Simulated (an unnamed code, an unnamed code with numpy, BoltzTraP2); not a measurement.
# How the level of theory moves the band edges of CdTe, part 2 of 2

Aim: how much do the gap and the masses of CdTe depend on the level of theory, and what does each level cost?

unnamed code; DFT LDA, scalar-relativistic, plane waves, PAW (the session's first sound run).

So far, gap on the ground-state mesh (eV): step 2 (the cell as tabulated, LDA) 0.611; step 6 (ground state, BLYP) 0.782; step 7 (curvature at the band edges, BLYP) 0.782; step 8 (self-consistent run, r2SCAN) 1.39; step 9 (effective masses, r2SCAN) 1.39.

The database entry behind the starting cell differs from later determinations by our own check (an axis about 1.1 % short against later determinations), so it need not match the best structure at ambient conditions.

## (10) Self-consistent run, PBE

The same cell under PBE, so that only the level of theory changes.

This step: DFT PBE, scalar-relativistic, plane waves, PAW (unnamed code).

input.yaml

```yaml
crystal:
  lattice:
    - [0.0, 3.205, 3.205]
    - [3.205, 0.0, 3.205]
    - [3.205, 3.205, 0.0]
  atoms:
    - { symbol: Cd, position: [0.0, 0.0, 0.0] }
    - { symbol: Te, position: [0.75, 0.75, 0.75] }
kpoints:
  mp_grid: { grid: [8, 8, 8] }
hamiltonian:
  xc: pbe
scf:
  occupations: { method: gaussian, width: 0.01 }
output:
  forces: true
  stress: true
  eigenvalues: true
  populations: true
```

Command:

```bash
> dft run input.yaml --threads 4 --pin off --max-ram 9216MiB --backend cpu --events-out ev --progress --plain --runs-dir out
```

Numbers of over 12 decimals in the logs are rounded to 6 here.

The log of the run:

```text
[...]
Crystal: 2 atoms, lattice volume = 65.844 Å³
Basis set: ecut = 420 eV, 1243 PW (Γ), exchange–correlation on 64×64×64 points (8 copies of the dense FFT grid, shifted against one another)
Bands: 22, of which v1, the nominal top of the filled ones, is band 18 counted from 1 (17 counted from 0)
Symmetry: 24 space group operations
[...]
k-points: 29 of 512 (time reversal used)
[...]
k-point 1: bands = [... 14 lower, -0.1718, 6.6960, 7.7914, 7.7914, 9.6768, 12.5330, 12.7561, 12.7561]
  k-point 2: bands = [... 14 lower, -0.1713, 5.1302, 7.4817, 7.4817, 9.9880, 13.1053, 13.1053, 13.3675]
  k-point 28: bands = [... 14 lower, 0.4509, 3.6003, 5.4874, 5.6042, 12.3109, 12.6165, 13.5485, 14.2387]
--- Löwdin populations: 2 sites ---
  site symbol       q [e]
     0     Cd     18.8463
     1     Te     16.9318
  spilling = 0.006166 (of n_electrons = 36.000000)
[key lines of the parts left out:]
SCF converged after 6 iterations
Free energy (F): -15235.258692 eV
Fermi energy:    8.375045 eV
P = ⅓ Tr σ = 4.2386 GPa (42.386 kbar)
```

Elapsed: 0.91 s, on 4 threads of Intel Xeon Platinum 8488C (Sapphire Rapids), shared host; peak memory 0.46 GiB; 3 s of CPU time.

Numbers from this step:

* free energy: -15235.2587 eV
* pressure: 4.239 GPa
* energy per atom: -7617.6293 eV
* gap on the ground-state mesh: 0.8733 eV
* direct gap on the ground-state mesh: 0.8733 eV

Against step 8 (now PBE and cutoff 420 eV), the gap on the ground-state mesh goes from 1.39 to 0.873 eV and the pressure goes from 3.23 GPa to 4.24 GPa.

## (11) Effective masses, PBE

Against step 9, at the same geometry, the functional and the cutoff change.

input.yaml, the sections that differ from step 10:

```yaml
scf:
  occupations: { method: gaussian, width: 0.01 }
  n_extra_bands: 8
output:
  eigenvalues: true
  eigenstates:
    kpoints:
      - [0.0, 0.0, 0.0]
      - [0.0, 0.004080733, 0.004080733]
      - [0.004080733, 0.0, 0.004080733]
      - [0.004080733, 0.004080733, 0.0]
      - [0.002885514, 0.002885514, 0.005771028]
      - [-0.002885514, 0.002885514, 0.0]
      - [0.002885514, 0.005771028, 0.002885514]
      - [-0.002885514, 0.0, 0.002885514]
      [... 151 more points cut here ...]
checkpoint:
  read: start.run
  write: ck
  compress: false
  write_wavefunctions: false
  write_every: 100000
# crystal, kpoints, hamiltonian: as in step 10
```

The cutoff isn't typed and follows the default for these files.

The log of the run:

```text
[...]
Crystal: 2 atoms, lattice volume = 65.844 Å³
Basis set: ecut = 420 eV, 1243 PW (Γ)
Bands: 26, of which v1, the nominal top of the filled ones, is band 18 counted from 1 (17 counted from 0)
Symmetry: 24 space group operations
[...]
k-points: 29 of 512 (time reversal used)
[...]
--- Band table (eV; the first three rows and the last of 29) ---
  k-point 0: bands = [... 14 lower, -0.1707, 7.9383, 7.9383, 7.9383, 8.8116, 12.5345, 12.5345, 12.5345, ... 4 higher]
  k-point 1: bands = [... 14 lower, -0.1718, 6.6960, 7.7914, 7.7914, 9.6768, 12.5330, 12.7561, 12.7561, ... 4 higher]
  k-point 2: bands = [... 14 lower, -0.1714, 5.1302, 7.4817, 7.4817, 9.9880, 13.1053, 13.1053, 13.3675, ... 4 higher]
  k-point 28: bands = [... 14 lower, 0.4508, 3.6003, 5.4874, 5.6042, 12.3109, 12.6165, 13.5485, 14.2387, ... 4 higher]
[key lines of the parts left out:]
SCF converged after 2 iterations
Free energy (F): -15235.258697 eV
Fermi energy:    8.375039 eV
```

It took 3.2 s on 4 threads; peak memory 0.44 GiB.

Numbers from this step:

```
gap                             : 0.8733 eV
least direct gap at the extrema : 0.8733 eV
```

Principal masses from central differences at 0.008 and 0.03 1/Å; none where several bands meet, where no mass tensor could be fitted or where the gap at the point is too small for a parabola. Band extrema:

```tsv
band	point	k1	k2	k3	valleys in the zone	degeneracy	E - E_VBM (eV)	direct gap there (eV)	m1 (m_e)	m2 (m_e)	m3 (m_e)	DOS mass of one valley (m_e)	conductivity mass (m_e)	non-parabolicity (1/eV)
conduction	Γ	0	0	0	1	1	0.8733	0.8733	0.0699	0.0699	0.0699	0.0699	0.0699	1.2
conduction	L	0	0	-0.5	4	1	1.857	2.681	0.159	0.159	2.47	0.397	0.231	-
valence	Γ	0	0	0	1	3	0	0.8733	-	-	-	-	-	-
```

The gap goes from 0.61 eV at the first level to 0.87 eV.

## (12) Ground state, PBEsol

The same cell under PBEsol, so that only the level of theory changes.

This step: DFT PBEsol, scalar-relativistic, plane waves, PAW (unnamed code).

input.yaml, the sections that differ from step 11:

```yaml
hamiltonian:
  xc: pbesol
scf:
  occupations: { method: gaussian, width: 0.01 }
output:
  forces: true
  stress: true
  eigenvalues: true
  populations: true
# crystal, kpoints: as in step 11
# checkpoint: removed
```

The log of the run:

```text
[...]
Crystal: 2 atoms, lattice volume = 65.844 Å³
Basis set: ecut = 420 eV, 1243 PW (Γ), exchange–correlation on 64×64×64 points (8 copies of the dense FFT grid, shifted against one another)
Bands: 22, of which v1, the nominal top of the filled ones, is band 18 counted from 1 (17 counted from 0)
Symmetry: 24 space group operations
[...]
k-points: 29 of 512 (time reversal used)
[...]
k-point 1: bands = [... 14 lower, -0.2812, 6.5206, 7.6485, 7.6485, 9.4515, 12.3173, 12.5643, 12.5643]
  k-point 2: bands = [... 14 lower, -0.2808, 4.9502, 7.3356, 7.3356, 9.7610, 12.9139, 12.9139, 13.1290]
  k-point 28: bands = [... 14 lower, 0.3328, 3.4188, 5.3167, 5.4290, 12.1341, 12.3799, 13.3227, 13.9971]
--- Löwdin populations: 2 sites ---
  site symbol       q [e]
     0     Cd     18.8536
     1     Te     16.9189
  spilling = 0.006317 (of n_electrons = 36.000000)
[key lines of the parts left out:]
SCF converged after 7 iterations
Free energy (F): -15086.330741 eV
Fermi energy:    8.176125 eV
P = ⅓ Tr σ = 1.6657 GPa (16.657 kbar)
```

The job ended after 1 s (4 threads; peak memory 0.46 GiB; 3.4 s of CPU time).

Numbers from this step:

```yaml
free_energy: -15086.3307 eV
pressure: 1.666 GPa
energy_per_atom: -7543.1654 eV
gap_on_the_ground_state_mesh: 0.7573 eV
direct_gap_on_the_ground_state_mesh: 0.7573 eV
```

Against step 10 (now PBEsol), the gap on the ground-state mesh goes from 0.873 to 0.757 eV and the pressure goes from 4.24 GPa to 1.67 GPa.

## (13) Effective masses, PBEsol

The geometry of step 7 again, with the functional changed.

input.yaml, the sections that differ from step 12:

```yaml
scf:
  occupations: { method: gaussian, width: 0.01 }
  n_extra_bands: 8
output:
  eigenvalues: true
  eigenstates:
    kpoints:
      - [0.0, 0.0, 0.0]
      - [0.0, 0.004080733, 0.004080733]
      - [0.004080733, 0.0, 0.004080733]
      - [0.004080733, 0.004080733, 0.0]
      - [0.002885514, 0.002885514, 0.005771028]
      - [-0.002885514, 0.002885514, 0.0]
      - [0.002885514, 0.005771028, 0.002885514]
      - [-0.002885514, 0.0, 0.002885514]
      [... 98 more points cut here ...]
checkpoint:
  read: start.run
  write: ck
  compress: false
  write_wavefunctions: false
  write_every: 100000
# crystal, kpoints, hamiltonian: as in step 12
```

The log of the run:

```text
[...]
Crystal: 2 atoms, lattice volume = 65.844 Å³
Basis set: ecut = 420 eV, 1243 PW (Γ)
Bands: 26, of which v1, the nominal top of the filled ones, is band 18 counted from 1 (17 counted from 0)
Symmetry: 24 space group operations
[...]
k-points: 29 of 512 (time reversal used)
[...]
--- Band table (eV; the first three rows and the last of 29) ---
  k-point 0: bands = [... 14 lower, -0.2800, 7.7975, 7.7975, 7.7975, 8.5547, 12.3411, 12.3411, 12.3411, ... 4 higher]
  k-point 1: bands = [... 14 lower, -0.2811, 6.5206, 7.6486, 7.6486, 9.4516, 12.3173, 12.5643, 12.5643, ... 4 higher]
  k-point 2: bands = [... 14 lower, -0.2808, 4.9502, 7.3357, 7.3357, 9.7611, 12.9139, 12.9139, 13.1290, ... 4 higher]
  k-point 28: bands = [... 14 lower, 0.3328, 3.4188, 5.3167, 5.4290, 12.1341, 12.3799, 13.3227, 13.9971, ... 4 higher]
[key lines of the parts left out:]
SCF converged after 2 iterations
Free energy (F): -15086.330744 eV
Fermi energy:    8.176155 eV
```

It took 2.5 s on 4 threads; peak memory 0.44 GiB.

This step gave:

```
gap                             : 0.7573 eV
least direct gap at the extrema : 0.7573 eV
```

Principal masses from central differences at 0.008 and 0.03 1/Å; none where several bands meet, where no mass tensor could be fitted or where the gap at the point is too small for a parabola. Band extrema:

```tsv
band	point	k1	k2	k3	valleys in the zone	degeneracy	E - E_VBM (eV)	direct gap there (eV)	m1 (m_e)	m2 (m_e)	m3 (m_e)	DOS mass of one valley (m_e)	conductivity mass (m_e)	non-parabolicity (1/eV)
conduction	Γ	0	0	0	1	1	0.7573	0.7573	0.0611	0.0611	0.0611	0.0611	0.0611	1.4
valence	Γ	0	0	0	1	3	0	0.7573	-	-	-	-	-	-
```

The gap goes from 0.61 eV at the first level to 0.76 eV.

## (14) The levels side by side

This step: a comparison of the levels above (unnamed code with numpy post-processing).

Conductivity masses. Electrons: from the curvature at the edge. Holes: thermal values at 300 K, over all valleys and branches. CPU times add up the ground-state, band and mass runs of each level on shared hosts; where the first level's ground state is a relaxation, they do not compare like with like.

```tsv
level	gap (eV)	VBM	CBM	electron conductivity mass (mₑ)	hole conductivity mass (mₑ)	CPU (s)
LDA, PAW	0.611	Γ	Γ	0.0501	0.533	29
PBE, spin-orbit coupling, PAW	0.602	Γ	Γ	0.0594	0.523	160
BLYP, PAW	0.782	Γ	Γ	0.0638	0.553	30
r2SCAN, PAW	1.387	Γ	Γ	0.0991	0.559	53
PBE, PAW	0.873	Γ	Γ	0.0699	0.543	32
PBEsol, PAW	0.757	Γ	Γ	0.0611	0.535	29
```

## (15) Outcome

```yaml
lda_paw: gap 0.61 eV, Γ to Γ, electron conductivity mass 0.0501 mₑ
pbe_spin_orbit_coupling_paw: gap 0.60 eV, Γ to Γ, electron conductivity mass 0.0594 mₑ
blyp_paw: gap 0.78 eV, Γ to Γ, electron conductivity mass 0.0638 mₑ
r2scan_paw: gap 1.39 eV, Γ to Γ, electron conductivity mass 0.0991 mₑ
pbe_paw: gap 0.87 eV, Γ to Γ, electron conductivity mass 0.0699 mₑ
pbesol_paw: gap 0.76 eV, Γ to Γ, electron conductivity mass 0.0611 mₑ
```

The electron mass follows the gap, from 0.050 to 0.099 mₑ, so it needs a level that gets the gap right. At the common cell the levels leave pressures from 0.0 to 6.9 GPa; each relaxed on its own would give another gap. Spin–orbit coupling changes the gap by -0.27 eV. The widest gap comes from a level without spin–orbit coupling, which acts on the edges that have heavy-atom p or d character. Every level here is semilocal, and such functionals tend to give gaps that are too small, so their spread is no measure of the error. All levels share one cell, so the differences come from the level of theory, with the cutoffs and files that go with it.

[Launcher and loader lines and one remark on files are left out of these logs.]

[Logs are printed without paths, hosts, clocks, repeated set-up lines and the standing remarks that a program may print on its own settings, such as how far it seeks lower states.]

[Hosts, paths, dates, database ids (printed as entryN), source tags and the programs' standing remarks are cut or masked in the printed files.]
